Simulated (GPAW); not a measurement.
An input for GPAW 26.7.0 (GaP (P6_3mc)):

```python
import json
import numpy as np
from gpaw.mpi import world
from gpaw import GPAW

calc = GPAW('gs.gpw').fixed_density(kpts={'size': (6, 6, 4), 'gamma': True},
    nbands=124,
    convergence={'bands': 107},
    txt='nscf.txt')
calc.write('full.gpw', mode='all')
res = {}
kpts = calc.get_ibz_k_points()
res['kpts'] = kpts
res['eigenvalues'] = [calc.get_eigenvalues(kpt=k) for k in range(len(kpts))]
res['n_electrons'] = calc.get_number_of_electrons()

if world.rank == 0:
    with open('result.json', 'w') as f:
        json.dump(res, f, default=lambda x: x.tolist())
```

```sh
mpirun -n 4 gpaw python run.py
```

The stored states that it reads are on a 6×6×4 mesh. Symmetry: P6_3mc, No. 186, hexagonal system. Conventional cell: a = 3.842 Å, b = 3.842 Å, c = 6.333 Å, α = 90.00°, β = 90.00°, γ = 120.00°. Ga has 4 P at 2.36 to 2.37 Å nearest. Nearest to P lie 4 Ga at 2.36 to 2.37 Å. Farther neighbours are not listed.

Q: How long will it take on 4 MPI ranks of Arm Neoverse V1, shared host, and how much memory?

It took 32 s; on shared hardware allow 16 s to 64 s. Peak host memory was 0.77 GiB.

[Paths, hosts, dates, memory and timing lines, banners, echoed tables and standing remarks are left out of the program output.]

[Logs are printed without paths, hosts, clocks, repeated set-up lines and the standing remarks that a program may print on its own settings, such as how far it seeks lower states.]

[Runs of the session that timed out or met a known fault of the program may be left out.]

[Hosts, paths, dates, database ids (printed as entryN), source tags and the programs' standing remarks are cut or masked in the printed files.]
